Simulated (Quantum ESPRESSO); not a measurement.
# BAs: band edges against volume, part 2 of 3

How do the gap and the masses of BAs follow its volume? The cell was relaxed beforehand at this level; its volume lies 2.0 % over that of the starting entry.

Quantum ESPRESSO 7.5; DFT PBE, scalar-relativistic, plane waves, PseudoDojo norm-conserving pseudopotentials, table sr-pbe-0.4.1-standard.

So far, gap (eV): step 4 (band edges, V/V0 = 1) 1.21; step 6 (cell volume -2.0 %) 1.20; step 8 (cell volume +2.0 %) 1.23.

**10. Band edges, V/V0 = 0.96**

File bands.in:

```
&control
  verbosity = 'high'
   calculation = 'bands'
   prefix = 'x'
   outdir = './tmp'
   pseudo_dir = './pseudo'
/
&system
  nbnd = 17
   ibrav = 0
   nat = 2
   ntyp = 2
   ecutwfc = 84.0
   occupations = 'smearing'
   smearing = 'gaussian'
   degauss = 0.001
/
&electrons
  diago_full_acc = .true.
  diago_thr_init = 1.0d-9
   conv_thr = 1.0d-10
   mixing_beta = 0.7
   electron_maxstep = 100
/
ATOMIC_SPECIES
 B      10.8100  B.upf
 As     74.9216  As.upf
CELL_PARAMETERS angstrom
     0.000000000    2.371891061    2.371891061
     2.371891061    0.000000000    2.371891061
     2.371891061    2.371891061    0.000000000
ATOMIC_POSITIONS crystal
 B      0.000000000   0.000000000   0.000000000
 As     0.750000000   0.750000000   0.750000000
K_POINTS crystal
 106
   0.000000000  0.399779292  0.399779292 1
   0.000000000  0.414879219  0.414879219 1
   0.015099927  0.399779292  0.414879219 1
   0.015099927  0.414879219  0.399779292 1
   0.010677261  0.410456553  0.421133814 1
  -0.010677261  0.410456553  0.399779292 1
   0.010677261  0.421133814  0.410456553 1
  -0.010677261  0.399779292  0.410456553 1
      [... 98 more points cut here ...]
```

Started as:

```bash
$ OMP_NUM_THREADS=1 mpirun -n 4 pw.x -nk 4 -in bands.in > bands.out
```

The program printed:

```text
[banner, memory and clock lines left out]
Program PWSCF v.7.5

     Atomic positions and unit cell read from directory:
     ./tmp/x.save/

     Message from routine setup:
     using ibrav=0 with symmetry is DISCOURAGED, use correct ibrav instead

     G-vector sticks info

     bravais-lattice index     =            0
     lattice parameter (alat)  =       6.3388  a.u.
     unit-cell volume          =     180.0988 (a.u.)^3
     number of atoms/cell      =            2
     number of atomic types    =            2
     number of electrons       =        18.00
[...]
k = 0.5867 0.0000-0.0000 (  2349 PWs)   bands (ev):

   -24.2652 -24.2447 -24.2441 -24.2441 -24.2327  -0.3781   4.0155   7.6913
[...]
30.8363

          k = 0.5654 0.0214-0.0000 (  2350 PWs)   bands (ev):

[...]
31.0922

          k = 0.5654-0.0000 0.0214 (  2350 PWs)   bands (ev):

[...]
31.0922

     [... levels at further points cut ...]
          k = 0.0092-0.0092-0.0092 (  2337 PWs)   bands (ev):

   -24.2600 -24.2600 -24.2600 -24.2387 -24.2387  -3.9020  11.6527  11.6785
    11.6785  15.0122  15.0122  15.0144  16.6557  21.4096  24.8968  24.8968
    26.2376

     XML data file, pseudopotentials, collected wavefunctions
```

The job ended after 9.7 s (4 MPI ranks of AMD EPYC 7B13 (Zen 3), shared host; peak memory 0.18 GiB).

Principal masses from central differences at 0.008 and 0.03 1/Å; none where several bands meet, where no mass tensor could be fitted or where the gap at the point is too small for a parabola; 0.04 and 0.08 1/Å away from Γ, extrapolated to zero step, since the plane-wave count jumps with k. Band extrema:

```csv
band,point,k1,k2,k3,valleys in the zone,degeneracy,E - E_VBM (eV),direct gap there (eV),m1 (m_e),m2 (m_e),m3 (m_e),DOS mass of one valley (m_e),conductivity mass (m_e),non-parabolicity (1/eV)
conduction,Γ-X 0.80,0,0.3998,0.3998,6,1,1.174,5.104,0.214,0.214,1.1,0.369,0.292,-
valence,Γ,0,0,0,1,3,0,3.319,-,-,-,-,-,-
```

The gap is 1.174 eV, -40 meV against the first member of the series.

**11. Cell, V/V0 = 1.04**

The cell differs from the one that the last finished run ended in (a 3.354 → 3.445 Å, b 3.354 → 3.445 Å, c 3.354 → 3.445 Å).

File scf.in:

```
&control
   calculation = 'scf'
   prefix = 'x'
   outdir = './tmp'
   pseudo_dir = './pseudo'
   tprnfor = .true.
   tstress = .true.
/
&system
   ibrav = 0
   nat = 2
   ntyp = 2
   ecutwfc = 84.0
   occupations = 'smearing'
   smearing = 'gaussian'
   degauss = 0.001
/
&electrons
   conv_thr = 1.0d-10
   mixing_beta = 0.7
   electron_maxstep = 100
/
ATOMIC_SPECIES
 B      10.8100  B.upf
 As     74.9216  As.upf
CELL_PARAMETERS angstrom
     0.000000000    2.436027053    2.436027053
     2.436027053    0.000000000    2.436027053
     2.436027053    2.436027053    0.000000000
ATOMIC_POSITIONS crystal
 B      0.000000000   0.000000000   0.000000000
 As     0.750000000   0.750000000   0.750000000
K_POINTS automatic
 8 8 8 0 0 0
```

Started as:

```bash
$ OMP_NUM_THREADS=1 mpirun -n 4 pw.x -nk 4 -in scf.in > scf.out
```

The program printed:

```text
[banner, memory and clock lines left out]
Program PWSCF v.7.5

     Message from routine setup:
     using ibrav=0 with symmetry is DISCOURAGED, use correct ibrav instead

     G-vector sticks info

     bravais-lattice index     =            0
     lattice parameter (alat)  =       6.5102  a.u.
     unit-cell volume          =     195.1070 (a.u.)^3
     number of atoms/cell      =            2
     number of atomic types    =            2
[...]
Total force =     0.000000     Total SCF correction =     0.000000

     Computing stress (Cartesian axis) and pressure

          total   stress  (Ry/bohr**3)                   (kbar)     P=      -47.32
  -0.00032171  -0.00000000   0.00000000          -47.32       -0.00        0.00
  -0.00000000  -0.00032171   0.00000000           -0.00      -47.32        0.00
   0.00000000   0.00000000  -0.00032171            0.00        0.00      -47.32

     XML data file, charge density, pseudopotentials, collected wavefunctions
[key lines of the parts left out:]
!    total energy              =    -218.01790853 Ry
the Fermi energy is    11.1103 ev
convergence has been achieved in   8 iterations
```

It took 4.6 s on 4 MPI ranks; peak memory 0.18 GiB; 18 s of CPU time.

The pressure is -4.73 GPa.

The run ends at a pressure of -4.73 GPa.

**12. Band edges, V/V0 = 1.04**

File bands.in:

```
&control
  verbosity = 'high'
   calculation = 'bands'
   prefix = 'x'
   outdir = './tmp'
   pseudo_dir = './pseudo'
/
&system
  nbnd = 17
   ibrav = 0
   nat = 2
   ntyp = 2
   ecutwfc = 84.0
   occupations = 'smearing'
   smearing = 'gaussian'
   degauss = 0.001
/
&electrons
  diago_full_acc = .true.
  diago_thr_init = 1.0d-9
   conv_thr = 1.0d-10
   mixing_beta = 0.7
   electron_maxstep = 100
/
ATOMIC_SPECIES
 B      10.8100  B.upf
 As     74.9216  As.upf
CELL_PARAMETERS angstrom
     0.000000000    2.436027053    2.436027053
     2.436027053    0.000000000    2.436027053
     2.436027053    2.436027053    0.000000000
ATOMIC_POSITIONS crystal
 B      0.000000000   0.000000000   0.000000000
 As     0.750000000   0.750000000   0.750000000
K_POINTS crystal
 106
   0.000000000  0.396492718  0.396492718 1
   0.000000000  0.412000948  0.412000948 1
   0.015508230  0.396492718  0.412000948 1
   0.015508230  0.412000948  0.396492718 1
   0.010965975  0.407458693  0.418424667 1
  -0.010965975  0.407458693  0.396492718 1
   0.010965975  0.418424667  0.407458693 1
  -0.010965975  0.396492718  0.407458693 1
      [... 98 more points cut here ...]
```

Started as:

```bash
$ OMP_NUM_THREADS=1 mpirun -n 4 pw.x -nk 4 -in bands.in > bands.out
```

The program printed:

```text
[banner, memory and clock lines left out]
Program PWSCF v.7.5

     Atomic positions and unit cell read from directory:
     ./tmp/x.save/

     Message from routine setup:
     using ibrav=0 with symmetry is DISCOURAGED, use correct ibrav instead

     G-vector sticks info

     bravais-lattice index     =            0
     lattice parameter (alat)  =       6.5102  a.u.
     unit-cell volume          =     195.1070 (a.u.)^3
     number of atoms/cell      =            2
     number of atomic types    =            2
     number of electrons       =        18.00
[...]
k = 0.5827-0.0000 0.0000 (  2514 PWs)   bands (ev):

   -25.4161 -25.4021 -25.4009 -25.4009 -25.3937  -1.2716   3.1030   6.7456
[...]
28.8115

          k = 0.5607 0.0219 0.0000 (  2521 PWs)   bands (ev):

[...]
29.0561

          k = 0.5607 0.0000 0.0219 (  2521 PWs)   bands (ev):

[...]
29.0561

     [... levels at further points cut ...]
          k = 0.0095-0.0095-0.0095 (  2619 PWs)   bands (ev):

   -25.4123 -25.4123 -25.4123 -25.3980 -25.3980  -4.4583  10.3783  10.4059
    10.4059  13.6373  13.6380  13.6380  14.3813  19.7521  23.2806  23.2806
    24.6459

     XML data file, pseudopotentials, collected wavefunctions
```

The job ended after 9.6 s (4 MPI ranks; peak memory 0.18 GiB).

Principal masses from central differences at 0.008 and 0.03 1/Å; none where several bands meet, where no mass tensor could be fitted or where the gap at the point is too small for a parabola; 0.04 and 0.08 1/Å away from Γ, extrapolated to zero step, since the plane-wave count jumps with k. Band extrema:

```csv
band,point,k1,k2,k3,valleys in the zone,degeneracy,E - E_VBM (eV),direct gap there (eV),m1 (m_e),m2 (m_e),m3 (m_e),DOS mass of one valley (m_e),conductivity mass (m_e),non-parabolicity (1/eV)
conduction,Γ-X 0.79,0,0.3965,0.3965,6,1,1.252,4.854,0.219,0.219,1.1,0.374,0.298,-
valence,Γ,0,0,0,1,3,0,3.219,-,-,-,-,-,-
```

The gap is 1.252 eV, +37 meV against the first member of the series.

**13. Cell, V/V0 = 0.94**

The cell differs from the one that the last finished run ended in (a 3.445 → 3.331 Å, b 3.445 → 3.331 Å, c 3.445 → 3.331 Å).

scf.in: that of step 11 with these lines changed.

```diff
@@ -26,5 +26,5 @@
 CELL_PARAMETERS angstrom
-     0.000000000    2.436027053    2.436027053
-     2.436027053    0.000000000    2.436027053
-     2.436027053    2.436027053    0.000000000
+     0.000000000    2.355303867    2.355303867
+     2.355303867    0.000000000    2.355303867
+     2.355303867    2.355303867    0.000000000
 ATOMIC_POSITIONS crystal
```

Started as:

```bash
$ OMP_NUM_THREADS=1 mpirun -n 4 pw.x -nk 4 -in scf.in > scf.out
```

The program printed:

```text
[banner, memory and clock lines left out]
Program PWSCF v.7.5

     Message from routine setup:
     using ibrav=0 with symmetry is DISCOURAGED, use correct ibrav instead

     G-vector sticks info

     bravais-lattice index     =            0
     lattice parameter (alat)  =       6.2945  a.u.
     unit-cell volume          =     176.3467 (a.u.)^3
     number of atoms/cell      =            2
     number of atomic types    =            2
[...]
Total force =     0.000000     Total SCF correction =     0.000000

     Computing stress (Cartesian axis) and pressure

          total   stress  (Ry/bohr**3)                   (kbar)     P=       92.55
   0.00062915  -0.00000000  -0.00000000           92.55       -0.00       -0.00
  -0.00000000   0.00062915  -0.00000000           -0.00       92.55       -0.00
  -0.00000000  -0.00000000   0.00062915           -0.00       -0.00       92.55

     XML data file, charge density, pseudopotentials, collected wavefunctions
[key lines of the parts left out:]
!    total energy              =    -218.01577158 Ry
the Fermi energy is    12.7093 ev
convergence has been achieved in   8 iterations
```

Elapsed: 4.5 s, on 4 MPI ranks; peak memory 0.18 GiB; 17 s of CPU time.

The pressure is 9.25 GPa.

The run ends at a pressure of 9.25 GPa.

**14. Band edges, V/V0 = 0.94**

File bands.in:

```
&control
  verbosity = 'high'
   calculation = 'bands'
   prefix = 'x'
   outdir = './tmp'
   pseudo_dir = './pseudo'
/
&system
  nbnd = 17
   ibrav = 0
   nat = 2
   ntyp = 2
   ecutwfc = 84.0
   occupations = 'smearing'
   smearing = 'gaussian'
   degauss = 0.001
/
&electrons
  diago_full_acc = .true.
  diago_thr_init = 1.0d-9
   conv_thr = 1.0d-10
   mixing_beta = 0.7
   electron_maxstep = 100
/
ATOMIC_SPECIES
 B      10.8100  B.upf
 As     74.9216  As.upf
CELL_PARAMETERS angstrom
     0.000000000    2.355303867    2.355303867
     2.355303867    0.000000000    2.355303867
     2.355303867    2.355303867    0.000000000
ATOMIC_POSITIONS crystal
 B      0.000000000   0.000000000   0.000000000
 As     0.750000000   0.750000000   0.750000000
K_POINTS crystal
 106
   0.000000000  0.400755980  0.400755980 1
   0.000000000  0.415750310  0.415750310 1
   0.014994330  0.400755980  0.415750310 1
   0.014994330  0.415750310  0.400755980 1
   0.010602593  0.411358572  0.421961165 1
  -0.010602593  0.411358572  0.400755980 1
   0.010602593  0.421961165  0.411358572 1
  -0.010602593  0.400755980  0.411358572 1
      [... 98 more points cut here ...]
```

Started as:

```bash
$ OMP_NUM_THREADS=1 mpirun -n 4 pw.x -nk 4 -in bands.in > bands.out
```

The program printed:

```text
[banner, memory and clock lines left out]
Program PWSCF v.7.5

     Atomic positions and unit cell read from directory:
     ./tmp/x.save/

     Message from routine setup:
     using ibrav=0 with symmetry is DISCOURAGED, use correct ibrav instead

     G-vector sticks info

     bravais-lattice index     =            0
     lattice parameter (alat)  =       6.2945  a.u.
     unit-cell volume          =     176.3467 (a.u.)^3
     number of atoms/cell      =            2
     number of atomic types    =            2
     number of electrons       =        18.00
[...]
k = 0.5880 0.0000-0.0000 (  2301 PWs)   bands (ev):

   -23.9514 -23.9290 -23.9285 -23.9285 -23.9159  -0.1318   4.2641   7.9516
[...]
31.3896

          k = 0.5668 0.0212 0.0000 (  2303 PWs)   bands (ev):

[...]
31.6481

          k = 0.5668 0.0000 0.0212 (  2303 PWs)   bands (ev):

[...]
31.6481

     [... levels at further points cut ...]
          k = 0.0092-0.0092-0.0092 (  2277 PWs)   bands (ev):

   -23.9458 -23.9458 -23.9458 -23.9224 -23.9224  -3.7490  12.0030  12.0285
    12.0285  15.3905  15.3905  15.3932  17.2780  21.8674  25.3404  25.3404
    26.6726

     XML data file, pseudopotentials, collected wavefunctions
```

It took 9.3 s on 4 MPI ranks; peak memory 0.18 GiB.

Principal masses from central differences at 0.008 and 0.03 1/Å; none where several bands meet, where no mass tensor could be fitted or where the gap at the point is too small for a parabola; 0.04 and 0.08 1/Å away from Γ, extrapolated to zero step, since the plane-wave count jumps with k. Band extrema:

```csv
band,point,k1,k2,k3,valleys in the zone,degeneracy,E - E_VBM (eV),direct gap there (eV),m1 (m_e),m2 (m_e),m3 (m_e),DOS mass of one valley (m_e),conductivity mass (m_e),non-parabolicity (1/eV)
conduction,Γ-X 0.80,0,0.4008,0.4008,6,1,1.153,5.172,0.213,0.213,1.1,0.368,0.291,-
valence,Γ,0,0,0,1,3,0,3.348,-,-,-,-,-,-
```

The gap is 1.153 eV, -62 meV against the first member of the series.

**15. Cell, V/V0 = 1.06**

The cell differs from the one that the last finished run ended in (a 3.331 → 3.467 Å, b 3.331 → 3.467 Å, c 3.331 → 3.467 Å).

scf.in: that of step 13 with these lines changed.

```diff
@@ -26,5 +26,5 @@
 CELL_PARAMETERS angstrom
-     0.000000000    2.355303867    2.355303867
-     2.355303867    0.000000000    2.355303867
-     2.355303867    2.355303867    0.000000000
+     0.000000000    2.451543567    2.451543567
+     2.451543567    0.000000000    2.451543567
+     2.451543567    2.451543567    0.000000000
 ATOMIC_POSITIONS crystal
```

Started as:

```bash
$ OMP_NUM_THREADS=1 mpirun -n 4 pw.x -nk 4 -in scf.in > scf.out
```

The program printed:

```text
[banner, memory and clock lines left out]
Program PWSCF v.7.5

     Message from routine setup:
     using ibrav=0 with symmetry is DISCOURAGED, use correct ibrav instead

     G-vector sticks info

     bravais-lattice index     =            0
     lattice parameter (alat)  =       6.5517  a.u.
     unit-cell volume          =     198.8591 (a.u.)^3
     number of atoms/cell      =            2
     number of atomic types    =            2
[...]
Total force =     0.000000     Total SCF correction =     0.000000

     Computing stress (Cartesian axis) and pressure

          total   stress  (Ry/bohr**3)                   (kbar)     P=      -67.65
  -0.00045991  -0.00000000  -0.00000000          -67.65       -0.00       -0.00
  -0.00000000  -0.00045991   0.00000000           -0.00      -67.65        0.00
   0.00000000   0.00000000  -0.00045991            0.00        0.00      -67.65

     XML data file, charge density, pseudopotentials, collected wavefunctions
[key lines of the parts left out:]
!    total energy              =    -218.01644002 Ry
the Fermi energy is    10.6877 ev
convergence has been achieved in   8 iterations
```

Wall time 4.8 s (4 MPI ranks); peak memory 0.18 GiB; 18 s of CPU time.

The pressure is -6.77 GPa.

The run ends at a pressure of -6.77 GPa.

**16. Band edges, V/V0 = 1.06**

File bands.in:

```
&control
  verbosity = 'high'
   calculation = 'bands'
   prefix = 'x'
   outdir = './tmp'
   pseudo_dir = './pseudo'
/
&system
  nbnd = 17
   ibrav = 0
   nat = 2
   ntyp = 2
   ecutwfc = 84.0
   occupations = 'smearing'
   smearing = 'gaussian'
   degauss = 0.001
/
&electrons
  diago_full_acc = .true.
  diago_thr_init = 1.0d-9
   conv_thr = 1.0d-10
   mixing_beta = 0.7
   electron_maxstep = 100
/
ATOMIC_SPECIES
 B      10.8100  B.upf
 As     74.9216  As.upf
CELL_PARAMETERS angstrom
     0.000000000    2.451543567    2.451543567
     2.451543567    0.000000000    2.451543567
     2.451543567    2.451543567    0.000000000
ATOMIC_POSITIONS crystal
 B      0.000000000   0.000000000   0.000000000
 As     0.750000000   0.750000000   0.750000000
K_POINTS crystal
 106
   0.000000000  0.395801219  0.395801219 1
   0.000000000  0.411408230  0.411408230 1
   0.015607011  0.395801219  0.411408230 1
   0.015607011  0.411408230  0.395801219 1
   0.011035823  0.406837042  0.417872866 1
  -0.011035823  0.406837042  0.395801219 1
   0.011035823  0.417872866  0.406837042 1
  -0.011035823  0.395801219  0.406837042 1
      [... 98 more points cut here ...]
```

Started as:

```bash
$ OMP_NUM_THREADS=1 mpirun -n 4 pw.x -nk 4 -in bands.in > bands.out
```

The program printed:

```text
[banner, memory and clock lines left out]
Program PWSCF v.7.5

     Atomic positions and unit cell read from directory:
     ./tmp/x.save/

     Message from routine setup:
     using ibrav=0 with symmetry is DISCOURAGED, use correct ibrav instead

     G-vector sticks info

     bravais-lattice index     =            0
     lattice parameter (alat)  =       6.5517  a.u.
     unit-cell volume          =     198.8591 (a.u.)^3
     number of atoms/cell      =            2
     number of atomic types    =            2
     number of electrons       =        18.00
[...]
k = 0.5818-0.0000 0.0000 (  2574 PWs)   bands (ev):

   -25.6804 -25.6678 -25.6664 -25.6664 -25.6600  -1.4750   2.8936   6.5304
[...]
28.3478

          k = 0.5597 0.0221-0.0000 (  2572 PWs)   bands (ev):

[...]
28.5895

          k = 0.5597-0.0000 0.0221 (  2572 PWs)   bands (ev):

[...]
28.5895

     [... levels at further points cut ...]
          k = 0.0096-0.0096-0.0096 (  2637 PWs)   bands (ev):

   -25.6769 -25.6769 -25.6769 -25.6640 -25.6640  -4.5852  10.0881  10.1162
    10.1162  13.3228  13.3254  13.3254  13.8628  19.3758  22.9119  22.9119
    24.2812

     XML data file, pseudopotentials, collected wavefunctions
```

Wall time 9.8 s (4 MPI ranks); peak memory 0.18 GiB.

Principal masses from central differences at 0.008 and 0.03 1/Å; none where several bands meet, where no mass tensor could be fitted or where the gap at the point is too small for a parabola; 0.04 and 0.08 1/Å away from Γ, extrapolated to zero step, since the plane-wave count jumps with k. Band extrema:

```csv
band,point,k1,k2,k3,valleys in the zone,degeneracy,E - E_VBM (eV),direct gap there (eV),m1 (m_e),m2 (m_e),m3 (m_e),DOS mass of one valley (m_e),conductivity mass (m_e),non-parabolicity (1/eV)
conduction,Γ-X 0.79,0,0.3958,0.3958,6,1,1.269,4.797,0.22,0.22,1.1,0.376,0.3,-
valence,Γ,0,0,0,1,3,0,3.196,-,-,-,-,-,-
```

The gap is 1.269 eV, +54 meV against the first member of the series.

**17. Cell, V/V0 = 0.91**

The cell differs from the one that the last finished run ended in (a 3.467 → 3.295 Å, b 3.467 → 3.295 Å, c 3.467 → 3.295 Å).

scf.in: that of step 15 with these lines changed.

```diff
@@ -26,5 +26,5 @@
 CELL_PARAMETERS angstrom
-     0.000000000    2.451543567    2.451543567
-     2.451543567    0.000000000    2.451543567
-     2.451543567    2.451543567    0.000000000
+     0.000000000    2.329976056    2.329976056
+     2.329976056    0.000000000    2.329976056
+     2.329976056    2.329976056    0.000000000
 ATOMIC_POSITIONS crystal
```

Started as:

```bash
$ OMP_NUM_THREADS=1 mpirun -n 4 pw.x -nk 4 -in scf.in > scf.out
```

The program printed:

```text
[banner, memory and clock lines left out]
Program PWSCF v.7.5

     Message from routine setup:
     using ibrav=0 with symmetry is DISCOURAGED, use correct ibrav instead

     G-vector sticks info

     bravais-lattice index     =            0
     lattice parameter (alat)  =       6.2268  a.u.
     unit-cell volume          =     170.7187 (a.u.)^3
     number of atoms/cell      =            2
     number of atomic types    =            2
[...]
Total force =     0.000000     Total SCF correction =     0.000000

     Computing stress (Cartesian axis) and pressure

          total   stress  (Ry/bohr**3)                   (kbar)     P=      150.53
   0.00102331  -0.00000000  -0.00000000          150.53       -0.00       -0.00
  -0.00000000   0.00102331  -0.00000000           -0.00      150.53       -0.00
  -0.00000000  -0.00000000   0.00102331           -0.00       -0.00      150.53

     XML data file, charge density, pseudopotentials, collected wavefunctions
[key lines of the parts left out:]
!    total energy              =    -218.01114570 Ry
the Fermi energy is    12.7394 ev
convergence has been achieved in   8 iterations
```

It took 4.4 s on 4 MPI ranks; peak memory 0.18 GiB.

The pressure is 15.05 GPa.

The run ends at a pressure of 15.05 GPa.

(Continued in part 3 of 3.)

[Launcher and loader lines and one remark on files are left out of these logs.]

[Logs are printed without paths, hosts, clocks, repeated set-up lines and the standing remarks that a program may print on its own settings, such as how far it seeks lower states.]

[Hosts, paths, dates, database ids (printed as entryN), source tags and the programs' standing remarks are cut or masked in the printed files.]
